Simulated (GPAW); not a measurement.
# Core-hole calculation of the Br K edge in AgBr (Fm-3m)

What does one-electron theory with a core hole give for the Br K edge of AgBr (Fm-3m)?

Calculated with GPAW 26.7.0; X-ray absorption from dipole matrix elements to empty bands, plane-wave PAW PBE.

Report form: the programs' logs are mostly left out.

The database entry behind the starting cell differs from later determinations by our own check (about 0.6 % short of the room-temperature cell), so it need not match the best structure at ambient conditions.

**1. Set-up**

It takes space group Fm-3m (No. 225, cubic). Conventional cell: a = 5.740 Å, b = 5.740 Å, c = 5.740 Å, α = 90.00°, β = 90.00°, γ = 90.00°. Nearest to Ag lie 6 Br at 2.87 Å. Nearest to Br lie 6 Ag at 2.87 Å. Farther neighbours and most contacts between anions are not listed.

**2. The field without a hole**

A plain self-consistent run shows whether there is a gap, which decides the set-up of the core-hole run.

scf.py

```python
import numpy as np
from ase import Atoms
from ase.parallel import parprint, paropen
from gpaw import GPAW, PW, FermiDirac, Mixer, MixerDif, setup_paths
from gpaw.test import gen
setup_paths.insert(0, '.')
gen('Br', name='nch1s', xcname='PBE', corehole=(1, 0, 0), write_xml=True)
from gpaw.mpi import world
world.barrier()

atoms = Atoms('AgBr',
    cell=[[0, 2.87015, 2.87015],
     [2.87015, 0, 2.87015],
     [2.87015, 2.87015, 0]],
    scaled_positions=[[0, 0, 0],
     [0.5, 0.5, 0.5]],
    pbc=True)
atoms.calc = calc = GPAW(legacy_gpaw=True, mode=PW(430), xc='PBE', setups={1: 'nch1s'},
    kpts={'size': (8, 8, 8), 'gamma': True}, occupations=FermiDirac(0.05),
    charge=0, mixer=Mixer(0.1, 5, 50), maxiter=150,
    convergence={'density': 0.0001}, txt='scf.txt')
energy = atoms.get_potential_energy() + calc.get_reference_energy()
ef = calc.get_fermi_level()
out = dict(energy=energy, fermi=ef, forces=atoms.get_forces().tolist())
parprint(f'all-electron energy {energy:.4f} eV, Fermi level {ef:.4f} eV')
ev = np.array([[calc.get_eigenvalues(k, s) for k in range(len(calc.get_ibz_k_points()))] for s in range(calc.get_number_of_spins())])
out['homo'], out['lumo'], out['counts'] = ev[ev < ef].max(), ev[ev > ef].min(), sorted(set((ev < ef).sum((0, 2)).tolist()))
out['filled'] = (ev[:, 0] < ef).sum(1).tolist()
import json
with paropen('out.json', 'w') as f:
    json.dump(out, f)
```

Command:

```
> OMP_NUM_THREADS=1 mpirun -n 4 gpaw python scf.py
```

It took 3.9 s on 4 MPI ranks of Arm Neoverse V2, shared host; peak memory 0.17 GiB.

The mesh shows a gap of 0.65 eV, so the hole is first treated in a charged cell, without the excited electron.

**3. Spectrum without a core hole, Br atom 2**

Without a hole the spectrum is the empty density of states of the right symmetry on the absorber, weighted by matrix elements. It needs only the small cell and serves as the baseline. The data set with a hole of occupation 0 only carries the core orbital.

The absorber has 6 Ag at 2.87 Å (octahedral, site symmetry m-3m).

xas.py

```python
import numpy as np
from ase import Atoms
from ase.parallel import parprint, paropen
from gpaw import GPAW, PW, FermiDirac, Mixer, MixerDif, setup_paths
from gpaw.test import gen
setup_paths.insert(0, '.')
gen('Br', name='nch1s', xcname='PBE', corehole=(1, 0, 0), write_xml=True)
from gpaw.mpi import world
world.barrier()

atoms = Atoms('AgBr',
    cell=[[0, 2.87015, 2.87015],
     [2.87015, 0, 2.87015],
     [2.87015, 2.87015, 0]],
    scaled_positions=[[0, 0, 0],
     [0.5, 0.5, 0.5]],
    pbc=True)
atoms.calc = calc = GPAW(legacy_gpaw=True, mode=PW(430), xc='PBE', setups={1: 'nch1s'},
    kpts={'size': (8, 8, 8), 'gamma': True}, occupations=FermiDirac(0.02),
    charge=0, mixer=Mixer(0.1, 5, 50), maxiter=150,
    convergence={'density': 0.0001}, txt='scf.txt')
energy = atoms.get_potential_energy() + calc.get_reference_energy()
ef = calc.get_fermi_level()
out = dict(energy=energy, fermi=ef, forces=atoms.get_forces().tolist())
parprint(f'all-electron energy {energy:.4f} eV, Fermi level {ef:.4f} eV')
ev = np.array([[calc.get_eigenvalues(k, s) for k in range(len(calc.get_ibz_k_points()))] for s in range(calc.get_number_of_spins())])
out['homo'], out['lumo'], out['counts'] = ev[ev < ef].max(), ev[ev > ef].min(), sorted(set((ev < ef).sum((0, 2)).tolist()))
out['filled'] = (ev[:, 0] < ef).sum(1).tolist()

from ase.units import Ha
from gpaw.xas import dipole_matrix_elements
nb = int(calc.get_number_of_electrons() / 2) + 31
top = nb
nscf = calc.fixed_density(kpts={'size': (6, 6, 6), 'gamma': True},
    convergence={'eigenstates': 1.0}, txt='nscf.txt')
nscf.diagonalize_full_hamiltonian(nbands=nb)
cell = atoms.cell.array
ops = [cell.T @ U.T @ np.linalg.inv(cell.T) for U in nscf.wfs.kd.symmetry.op_scc]
filled = [12]  # bands filled in the ground state, by spin
E = np.arange(-25, 34, 0.1)
fwhm = np.interp(E, [4, 25], [2.52, 3.5])
Y, X, zero, highest = 0, 0, 1e9, 1e9
for spin in range(nscf.get_number_of_spins()):
    wfs = nscf.wfs
    A = dipole_matrix_elements(wfs.setups[1])
    eps = np.zeros((wfs.kd.nibzkpts, nb))
    d = np.zeros((3, A.shape[1], wfs.kd.nibzkpts, nb), complex)
    for kpt in wfs.kpt_u:
        if kpt.s == spin and 1 in kpt.P_ani:
            eps[kpt.k] = kpt.eps_n * Ha
            d[:, :, kpt.k] = (kpt.weight * wfs.nspins / 2) ** 0.5 * np.inner(A, kpt.P_ani[1])
    world.sum(eps)
    world.sum(d)
    T = np.einsum('amkn,bmkn->abkn', d, d.conj()).real
    T = sum(np.einsum('ai,ijkn,bj->abkn', R, T, R) for R in ops) / len(ops)
    empty = np.ones_like(eps, bool) & (np.arange(nb) >= filled[spin])
    zero, highest = min(zero, eps[empty].min()), min(highest, eps[:, top - 1].min())
    lines = [(eps, T, empty)] if spin == 0 else lines + [(eps, T, empty)]
for eps, T, empty in lines:
    f = np.einsum('aakn->akn', T).reshape(3, -1)
    x = eps.ravel() - zero
    w = np.interp(x, E, fwhm) / 2.35482
    g = np.exp(-0.5 * ((E[:, None] - x) / w) ** 2) / (w * (2 * np.pi) ** 0.5)
    Y = Y + (f * empty.ravel()) @ g.T
    X = X + (f * ~empty.ravel()) @ g.T
out.update(E=E.round(2).tolist(), xas=Y.tolist(), xes=X.tolist(), zero=zero, valid=highest - zero, nk=len(eps), nb=nb)
for i in range(0, len(E), 10):
    parprint(f'{E[i]:7.2f}', *(f'{v:10.3e}' for v in Y[:, i]))
import json
with paropen('out.json', 'w') as f:
    json.dump(out, f)
```

Command:

```
> OMP_NUM_THREADS=1 mpirun -n 4 gpaw python xas.py
```

Run time: 12 s. Hardware: 4 MPI ranks; peak memory 0.27 GiB; 46 s of CPU time.

The Br K spectrum, Br atom 2, no core hole (energy from the lowest empty level; intensity scaled to a mean of 1 over the first 20 eV):

| E (eV) | intensity |
| --- | --- |
| -2.0 | 0.00 |
| -1.0 | 0.01 |
| 0.0 | 0.07 |
| 1.0 | 0.29 |
| 2.0 | 0.73 |
| 3.0 | 1.12 |
| 4.0 | 1.17 |
| 5.0 | 1.24 |
| 6.0 | 1.71 |
| 7.0 | 2.15 |
| 8.0 | 1.85 |
| 9.0 | 1.16 |
| 10.0 | 0.76 |
| 11.0 | 0.58 |
| 12.0 | 0.47 |
| 13.0 | 0.46 |
| 14.0 | 0.57 |
| 15.0 | 0.76 |
| 16.0 | 0.98 |
| 17.0 | 1.17 |
| 18.0 | 1.20 |
| 19.0 | 1.03 |
| 20.0 | 0.91 |
| 21.0 | 0.99 |
| 22.0 | 1.09 |
| 23.0 | 1.09 |
| 24.0 | 1.05 |
| 25.0 | 1.13 |
| 26.0 | 1.34 |
| 27.0 | 1.50 |
| 28.0 | 1.42 |
| 29.0 | 1.21 |
| 30.0 | 1.01 |
| 31.0 | 0.88 |
| 32.0 | 0.88 |

Main maxima below 30 eV (height): 7.2 eV (2.16), 17.6 eV (1.22), 22.4 eV (1.10) and 27.2 eV (1.50). A K edge sees empty p states on the absorber.

The same matrix elements for filled bands give the Br K emission of Br atom 2 (ground-state approximation; energy from the lowest empty level, largest value 1):

| E (eV) | emission |
| --- | --- |
| -24.00 | 0.00 |
| -23.25 | 0.00 |
| -22.50 | 0.00 |
| -21.75 | 0.00 |
| -21.00 | 0.00 |
| -20.25 | 0.00 |
| -19.50 | 0.00 |
| -18.75 | 0.00 |
| -18.00 | 0.00 |
| -17.25 | 0.00 |
| -16.50 | 0.00 |
| -15.75 | 0.00 |
| -15.00 | 0.00 |
| -14.25 | 0.00 |
| -13.50 | 0.00 |
| -12.75 | 0.00 |
| -12.00 | 0.00 |
| -11.25 | 0.00 |
| -10.50 | 0.00 |
| -9.75 | 0.00 |
| -9.00 | 0.00 |
| -8.25 | 0.01 |
| -7.50 | 0.06 |
| -6.75 | 0.22 |
| -6.00 | 0.53 |
| -5.25 | 0.87 |
| -4.50 | 1.00 |
| -3.75 | 0.91 |
| -3.00 | 0.81 |
| -2.25 | 0.78 |
| -1.50 | 0.70 |
| -0.75 | 0.49 |
| 0.00 | 0.25 |
| 0.75 | 0.09 |
| 1.50 | 0.02 |
| 2.25 | 0.00 |
| 3.00 | 0.00 |

Emission maxima: -4.6 eV (1.00).

**4. Supercell without a hole, the energy reference**

The photon energy needs a difference of total energies, so the cell and mesh of the coming hole run are first run without a hole.

scf.py: that of step 2 with these lines changed.

```diff
@@ -10,11 +10,21 @@
 
-atoms = Atoms('AgBr',
-    cell=[[0, 2.87015, 2.87015],
-     [2.87015, 0, 2.87015],
-     [2.87015, 2.87015, 0]],
+atoms = Atoms('Ag6Br6',
+    cell=[[2.87015, 5.7403, 2.87015],
+     [5.7403, -2.87015, -2.87015],
+     [-2.87015, 5.7403, -2.87015]],
     scaled_positions=[[0, 0, 0],
-     [0.5, 0.5, 0.5]],
+     [0.5, 0.33333333, 0.16666667],
+     [0, 0.66666667, 0.33333333],
+     [0, 0.33333333, 0.66666667],
+     [0.5, 0.66666667, 0.83333333],
+     [0.5, 0, 0.5],
+     [0.75, 0, 0.75],
+     [0.25, 0.33333333, 0.91666667],
+     [0.75, 0.66666667, 0.08333333],
+     [0.75, 0.33333333, 0.41666667],
+     [0.25, 0.66666667, 0.58333333],
+     [0.25, 0, 0.25]],
     pbc=True)
-atoms.calc = calc = GPAW(legacy_gpaw=True, mode=PW(430), xc='PBE', setups={1: 'nch1s'},
-    kpts={'size': (8, 8, 8), 'gamma': True}, occupations=FermiDirac(0.05),
+atoms.calc = calc = GPAW(legacy_gpaw=True, mode=PW(430), xc='PBE', setups={6: 'nch1s'},
+    kpts={'size': (3, 3, 3), 'gamma': True}, occupations=FermiDirac(0.02),
     charge=0, mixer=Mixer(0.1, 5, 50), maxiter=150,
```

Command:

```
> OMP_NUM_THREADS=1 mpirun -n 4 gpaw python scf.py
```

Elapsed: 31 s, on 4 MPI ranks; peak memory 0.26 GiB; 2 min of CPU time.

Reference energy: -1293030.821 eV with the cores included.

**5. Spectrum with FCH, Br atom 2**

The holes are 7.0 Å apart. In GPAW the data set carries the hole's charge, so charge=0 means a charged cell and charge=-1 a neutral one. The excited electron is left out and a uniform background balances the charge. After the field has converged, empty bands are computed with the density fixed and the dipole matrix elements are summed.

xas.py: that of step 3 with these lines changed.

```diff
@@ -6,3 +6,3 @@
 setup_paths.insert(0, '.')
-gen('Br', name='nch1s', xcname='PBE', corehole=(1, 0, 0), write_xml=True)
+gen('Br', name='fch1s', xcname='PBE', corehole=(1, 0, 1), write_xml=True)
 from gpaw.mpi import world
@@ -10,11 +10,21 @@
 
-atoms = Atoms('AgBr',
-    cell=[[0, 2.87015, 2.87015],
-     [2.87015, 0, 2.87015],
-     [2.87015, 2.87015, 0]],
+atoms = Atoms('Ag6Br6',
+    cell=[[2.87015, 5.7403, 2.87015],
+     [5.7403, -2.87015, -2.87015],
+     [-2.87015, 5.7403, -2.87015]],
     scaled_positions=[[0, 0, 0],
-     [0.5, 0.5, 0.5]],
+     [0.5, 0.33333333, 0.16666667],
+     [0, 0.66666667, 0.33333333],
+     [0, 0.33333333, 0.66666667],
+     [0.5, 0.66666667, 0.83333333],
+     [0.5, 0, 0.5],
+     [0.75, 0, 0.75],
+     [0.25, 0.33333333, 0.91666667],
+     [0.75, 0.66666667, 0.08333333],
+     [0.75, 0.33333333, 0.41666667],
+     [0.25, 0.66666667, 0.58333333],
+     [0.25, 0, 0.25]],
     pbc=True)
-atoms.calc = calc = GPAW(legacy_gpaw=True, mode=PW(430), xc='PBE', setups={1: 'nch1s'},
-    kpts={'size': (8, 8, 8), 'gamma': True}, occupations=FermiDirac(0.02),
+atoms.calc = calc = GPAW(legacy_gpaw=True, mode=PW(430), xc='PBE', setups={6: 'fch1s'},
+    kpts={'size': (3, 3, 3), 'gamma': True}, occupations=FermiDirac(0.02),
     charge=0, mixer=Mixer(0.1, 5, 50), maxiter=150,
@@ -31,11 +41,10 @@
 from gpaw.xas import dipole_matrix_elements
-nb = int(calc.get_number_of_electrons() / 2) + 31
-top = nb
-nscf = calc.fixed_density(kpts={'size': (6, 6, 6), 'gamma': True},
-    convergence={'eigenstates': 1.0}, txt='nscf.txt')
-nscf.diagonalize_full_hamiltonian(nbands=nb)
+nb = int(calc.get_number_of_electrons() / 2) + 171
+top, nb = nb, nb + 8 + nb // 12
+nscf = calc.fixed_density(kpts={'size': (3, 3, 3), 'gamma': True}, nbands=nb,
+    convergence={'bands': top, 'eigenstates': 1e-5}, maxiter=60, txt='nscf.txt')
 cell = atoms.cell.array
 ops = [cell.T @ U.T @ np.linalg.inv(cell.T) for U in nscf.wfs.kd.symmetry.op_scc]
-filled = [12]  # bands filled in the ground state, by spin
-E = np.arange(-25, 34, 0.1)
+filled = [72]  # bands filled in the ground state, by spin
+E = np.arange(-6, 34, 0.1)
 fwhm = np.interp(E, [4, 25], [2.52, 3.5])
@@ -44,3 +53,3 @@
     wfs = nscf.wfs
-    A = dipole_matrix_elements(wfs.setups[1])
+    A = dipole_matrix_elements(wfs.setups[6])
     eps = np.zeros((wfs.kd.nibzkpts, nb))
@@ -48,5 +57,5 @@
     for kpt in wfs.kpt_u:
-        if kpt.s == spin and 1 in kpt.P_ani:
+        if kpt.s == spin and 6 in kpt.P_ani:
             eps[kpt.k] = kpt.eps_n * Ha
-            d[:, :, kpt.k] = (kpt.weight * wfs.nspins / 2) ** 0.5 * np.inner(A, kpt.P_ani[1])
+            d[:, :, kpt.k] = (kpt.weight * wfs.nspins / 2) ** 0.5 * np.inner(A, kpt.P_ani[6])
     world.sum(eps)
```

Command:

```
> OMP_NUM_THREADS=1 mpirun -n 4 gpaw python xas.py
```

Elapsed: 2.6 min, on 4 MPI ranks; peak memory 0.39 GiB; 10 min of CPU time.

The Br K spectrum, Br atom 2, full core hole (charged cell) (energy from the lowest empty level; intensity scaled to a mean of 1 over the first 20 eV):

| E (eV) | intensity |
| --- | --- |
| -2.00 | 0.00 |
| -1.25 | 0.00 |
| -0.50 | 0.02 |
| 0.25 | 0.10 |
| 1.00 | 0.28 |
| 1.75 | 0.60 |
| 2.50 | 0.98 |
| 3.25 | 1.20 |
| 4.00 | 1.24 |
| 4.75 | 1.30 |
| 5.50 | 1.55 |
| 6.25 | 1.85 |
| 7.00 | 1.88 |
| 7.75 | 1.52 |
| 8.50 | 1.05 |
| 9.25 | 0.73 |
| 10.00 | 0.59 |
| 10.75 | 0.51 |
| 11.50 | 0.45 |
| 12.25 | 0.43 |
| 13.00 | 0.48 |
| 13.75 | 0.63 |
| 14.50 | 0.84 |
| 15.25 | 1.06 |
| 16.00 | 1.23 |
| 16.75 | 1.31 |
| 17.50 | 1.32 |
| 18.25 | 1.28 |
| 19.00 | 1.21 |
| 19.75 | 1.17 |
| 20.50 | 1.14 |
| 21.25 | 1.14 |
| 22.00 | 1.15 |
| 22.75 | 1.19 |
| 23.50 | 1.26 |
| 24.25 | 1.37 |
| 25.00 | 1.48 |
| 25.75 | 1.56 |
| 26.50 | 1.56 |
| 27.25 | 1.46 |
| 28.00 | 1.32 |
| 28.75 | 1.21 |
| 29.50 | 1.13 |
| 30.25 | 1.07 |
| 31.00 | 1.02 |
| 31.75 | 1.01 |

Main maxima below 30 eV (height): 6.6 eV (1.91), 17.2 eV (1.33) and 26.0 eV (1.57). 

**6. Excitation energy, Br atom 2**

With the excited electron kept in the cell the system stays neutral, and the energy difference is an excitation energy by itself. In a small cell that electron takes up a good share of the lowest empty band, or all of one, which shifts the value from the true onset.

Changed against the first core-hole run: core hole to XCH, with the smearing that suits a partly filled band.

scf.py: that of step 4 with these lines changed.

```diff
@@ -6,3 +6,3 @@
 setup_paths.insert(0, '.')
-gen('Br', name='nch1s', xcname='PBE', corehole=(1, 0, 0), write_xml=True)
+gen('Br', name='fch1s', xcname='PBE', corehole=(1, 0, 1), write_xml=True)
 from gpaw.mpi import world
@@ -27,5 +27,5 @@
     pbc=True)
-atoms.calc = calc = GPAW(legacy_gpaw=True, mode=PW(430), xc='PBE', setups={6: 'nch1s'},
-    kpts={'size': (3, 3, 3), 'gamma': True}, occupations=FermiDirac(0.02),
-    charge=0, mixer=Mixer(0.1, 5, 50), maxiter=150,
+atoms.calc = calc = GPAW(legacy_gpaw=True, mode=PW(430), xc='PBE', setups={6: 'fch1s'},
+    kpts={'size': (3, 3, 3), 'gamma': True}, occupations=FermiDirac(0.04),
+    charge=-1, mixer=Mixer(0.1, 5, 50), maxiter=150,
     convergence={'density': 0.0001}, txt='scf.txt')
```

Command:

```
> OMP_NUM_THREADS=1 mpirun -n 4 gpaw python scf.py
```

Run time: 38 s. Hardware: 4 MPI ranks; peak memory 0.26 GiB; 2.5 min of CPU time.

**7. Reference energy of the supercell**

The mesh changes for the next run, so it gets a reference energy of its own.

scf.py: that of step 6 with these lines changed.

```diff
@@ -6,3 +6,3 @@
 setup_paths.insert(0, '.')
-gen('Br', name='fch1s', xcname='PBE', corehole=(1, 0, 1), write_xml=True)
+gen('Br', name='nch1s', xcname='PBE', corehole=(1, 0, 0), write_xml=True)
 from gpaw.mpi import world
@@ -27,5 +27,5 @@
     pbc=True)
-atoms.calc = calc = GPAW(legacy_gpaw=True, mode=PW(430), xc='PBE', setups={6: 'fch1s'},
-    kpts={'size': (3, 3, 3), 'gamma': True}, occupations=FermiDirac(0.04),
-    charge=-1, mixer=Mixer(0.1, 5, 50), maxiter=150,
+atoms.calc = calc = GPAW(legacy_gpaw=True, mode=PW(430), xc='PBE', setups={6: 'nch1s'},
+    kpts={'size': (2, 2, 2), 'gamma': True}, occupations=FermiDirac(0.02),
+    charge=0, mixer=Mixer(0.1, 5, 50), maxiter=150,
     convergence={'density': 0.0001}, txt='scf.txt')
```

The job ended after 20 s (4 MPI ranks; peak memory 0.25 GiB).

Reference energy: -1293030.733 eV with the cores included.

**8. Spectrum with FCH, Br atom 2**

A test of how far the result depends on this setting.

Changed against the first core-hole run: k-point spacing of the field to 0.6.

xas.py: that of step 5 with these lines changed.

```diff
@@ -28,3 +28,3 @@
 atoms.calc = calc = GPAW(legacy_gpaw=True, mode=PW(430), xc='PBE', setups={6: 'fch1s'},
-    kpts={'size': (3, 3, 3), 'gamma': True}, occupations=FermiDirac(0.02),
+    kpts={'size': (2, 2, 2), 'gamma': True}, occupations=FermiDirac(0.02),
     charge=0, mixer=Mixer(0.1, 5, 50), maxiter=150,
```

Command:

```
> OMP_NUM_THREADS=1 mpirun -n 4 gpaw python xas.py
```

The job ended after 2.4 min (4 MPI ranks; peak memory 0.38 GiB; 9.5 min of CPU time).

| E (eV) | first run | this run |
| --- | --- | --- |
| -2.0 | 0.00 | 0.00 |
| -1.0 | 0.01 | 0.01 |
| 0.0 | 0.06 | 0.06 |
| 1.0 | 0.28 | 0.28 |
| 2.0 | 0.73 | 0.73 |
| 3.0 | 1.16 | 1.16 |
| 4.0 | 1.24 | 1.24 |
| 5.0 | 1.36 | 1.36 |
| 6.0 | 1.76 | 1.76 |
| 7.0 | 1.88 | 1.88 |
| 8.0 | 1.36 | 1.36 |
| 9.0 | 0.81 | 0.81 |
| 10.0 | 0.59 | 0.59 |
| 11.0 | 0.49 | 0.49 |
| 12.0 | 0.43 | 0.43 |
| 13.0 | 0.48 | 0.48 |
| 14.0 | 0.69 | 0.69 |
| 15.0 | 0.99 | 0.99 |
| 16.0 | 1.23 | 1.23 |
| 17.0 | 1.32 | 1.32 |
| 18.0 | 1.30 | 1.30 |
| 19.0 | 1.21 | 1.22 |
| 20.0 | 1.15 | 1.16 |
| 21.0 | 1.14 | 1.14 |
| 22.0 | 1.15 | 1.15 |
| 23.0 | 1.21 | 1.21 |
| 24.0 | 1.33 | 1.33 |
| 25.0 | 1.48 | 1.49 |
| 26.0 | 1.57 | 1.57 |
| 27.0 | 1.50 | 1.50 |
| 28.0 | 1.32 | 1.32 |
| 29.0 | 1.18 | 1.18 |
| 30.0 | 1.09 | 1.09 |
| 31.0 | 1.02 | 1.02 |
| 32.0 | 1.01 | 1.01 |

The scaled spectrum changes by 0 % r.m.s. The highest intensity below 24 eV stays at 6.6 eV.

The photon energy of the zero moves by -0.01 eV.

**9. With and without the hole**

Both curves are counted from their own zero, so only the shift of weight within the empty states shows.

| E (eV) | no hole | FCH |
| --- | --- | --- |
| -2.0 | 0.00 | 0.00 |
| -1.0 | 0.01 | 0.01 |
| 0.0 | 0.07 | 0.06 |
| 1.0 | 0.29 | 0.28 |
| 2.0 | 0.73 | 0.73 |
| 3.0 | 1.12 | 1.16 |
| 4.0 | 1.17 | 1.24 |
| 5.0 | 1.24 | 1.36 |
| 6.0 | 1.71 | 1.76 |
| 7.0 | 2.15 | 1.88 |
| 8.0 | 1.85 | 1.36 |
| 9.0 | 1.16 | 0.81 |
| 10.0 | 0.76 | 0.59 |
| 11.0 | 0.58 | 0.49 |
| 12.0 | 0.47 | 0.43 |
| 13.0 | 0.46 | 0.48 |
| 14.0 | 0.57 | 0.69 |
| 15.0 | 0.76 | 0.99 |
| 16.0 | 0.98 | 1.23 |
| 17.0 | 1.17 | 1.32 |
| 18.0 | 1.20 | 1.30 |
| 19.0 | 1.03 | 1.21 |
| 20.0 | 0.91 | 1.15 |
| 21.0 | 0.99 | 1.14 |
| 22.0 | 1.09 | 1.15 |
| 23.0 | 1.09 | 1.21 |
| 24.0 | 1.05 | 1.33 |
| 25.0 | 1.13 | 1.48 |
| 26.0 | 1.34 | 1.57 |
| 27.0 | 1.50 | 1.50 |
| 28.0 | 1.42 | 1.32 |
| 29.0 | 1.21 | 1.18 |
| 30.0 | 1.01 | 1.09 |
| 31.0 | 0.88 | 1.02 |
| 32.0 | 0.88 | 1.01 |

With each curve scaled to its own mean, the area from −2 to 6 eV with the hole is 5.7 against 5.4, and the centre of weight from −1 to 20 eV moves by +0.4 eV (first and strongest maxima below 20 eV: 7.2 eV (2.16) and 17.6 eV (1.22) without the hole, 6.6 eV (1.91) and 17.2 eV (1.33) with it); the shape changes all the same, by 17 % r.m.s.

**10. Results**

| Quantity | Value |
| --- | --- |
| absorber and edge | Br K, atom 2 of the ground-state input (counted from 1) |
| surroundings | 6 Ag at 2.87 Å (octahedral, site symmetry m-3m) |
| highest intensity below 24 eV | 6.6 eV above the zero, height 1.91 |

In words: The Br K edge of atom 2, with 6 Ag at 2.87 Å (octahedral, site symmetry m-3m), has its highest intensity of the first 24 eV at 6.6 eV above the zero, 1.9 times the mean level of the first 20 eV (Gaussian full width 2.52 eV up to 4 eV, rising linearly to 3.5 eV at 25 eV). With each curve scaled to its own mean, the area from −2 to 6 eV with the hole is 5.7 against 5.4, and the centre of weight from −1 to 20 eV moves by +0.4 eV (first and strongest maxima below 20 eV: 7.2 eV (2.16) and 17.6 eV (1.22) without the hole, 6.6 eV (1.91) and 17.2 eV (1.33) with it); the shape changes all the same, by 17 % r.m.s. Changing the k-point spacing of the field to 0.6 alters the shape by 0 % r.m.s., so this setting is converged. The script folds with a Gaussian, whereas the core hole's own line is a Lorentzian, so the onset is too steep and the first peak too high. The mesh is coarse (0.36 Å⁻¹ between points), so small maxima may be mesh ripples. Lifetime broadening is put in by hand, and intensities beyond about 20 eV depend on it and on the partial waves. The structure is a published determination, not relaxed.

[Logs are printed without paths, hosts, clocks, repeated set-up lines and the standing remarks that a program may print on its own settings, such as how far it seeks lower states.]

[Hosts, paths, dates, database ids (printed as entryN), source tags and the programs' standing remarks are cut or masked in the printed files.]

[Lists of maxima count a maximum above −3 eV only where it reaches 4 % of the highest in the window and stands out from its surroundings by 2 % of it (1.5 % where it reaches 55 %); shoulders and weaker maxima are passed over, and of the rest the first, up to two pre-edge ones and the few strongest are named.]
